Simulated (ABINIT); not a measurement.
LiF (Griceite), treated twice.

Symmetry: Fm-3m, No. 225, cubic system. Conventional cell: a = 4.028 Å, b = 4.028 Å, c = 4.028 Å, α = 90.00°, β = 90.00°, γ = 90.00°. Li has 6 F at 2.01 Å nearest. Nearest to F lie 6 Li at 2.01 Å. Farther neighbours and most contacts between anions are not listed.

```xyz
2
Lattice="0.0000 2.0140 2.0140 2.0140 0.0000 2.0140 2.0140 2.0140 0.0000" Properties=species:S:1:pos:R:3 pbc="T T T"
Li    0.0000    0.0000    0.0000
F     2.0140    2.0140    2.0140
```

The cell and positions come from the Crystallography Open Database and are kept as given unless a step says otherwise.

The first (ABINIT, G0W0 on PBE, norm-conserving files, 6×6×6 mesh, 27 bands, screening to 152.4 eV, Godby-Needs plasmon pole) moved the gap on the mesh from 9.11 eV to 13.19 eV.

Q: What gap does the second give (ABINIT, G0W0 on PBE, norm-conserving files, 6×6×6 mesh, 27 bands, screening to 152.4 eV, analytic continuation)?

13.15 eV, that is −0.04 eV from the first. These two treatments agree here; that need not hold for other pole counts or grids.

In the G0W0 run levels were corrected at 1 k point alone, so a gap called «on the mesh» is the least over those, and an edge elsewhere would be missed.

Measured cost of this study's runs, whether or not they are used above (ABINIT, PBE, LiF, 2 atoms, k-mesh 6×6×6, cutoff 36 Ha), all on 1 thread of Arm Neoverse V1, shared host:

| run | bands | screening cutoff | frequencies | wall time |
| --- | --- | --- | --- | --- |
| states at fixed density | 31 | – | – | 7.3 s |
| screening | 27 | 5.6 Ha | plasmon pole | 26 s |
| G0W0 self-energy | 27 | 5.6 Ha | plasmon pole | 2.8 s |
| screening | 27 | 5.6 Ha | – | 39 s |
| G0W0 self-energy | 27 | 5.6 Ha | – | 2.7 s |

Each time is that of one step. Some steps read the files of earlier runs, which need not all be listed here.

[Paths, hosts, dates, memory and timing lines, banners, echoed tables and standing remarks are left out of the program output.]

[Logs are printed without paths, hosts, clocks, repeated set-up lines and the standing remarks that a program may print on its own settings, such as how far it seeks lower states.]

[Runs of the session that timed out or met a known fault of the program may be left out.]

[Hosts, paths, dates, database ids (printed as entryN), source tags and the programs' standing remarks are cut or masked in the printed files.]

[G0W0 gaps are taken among the corrected bands and points alone; a level outside them can change the order at an edge.]

[Where the unnamed code stands beside ABINIT at settings called matched, ABINIT's density can come from a denser mesh and the files from another edition; pairs whose starting gaps differed by over 0.03 eV were left out, so agreement reads better than it is.]
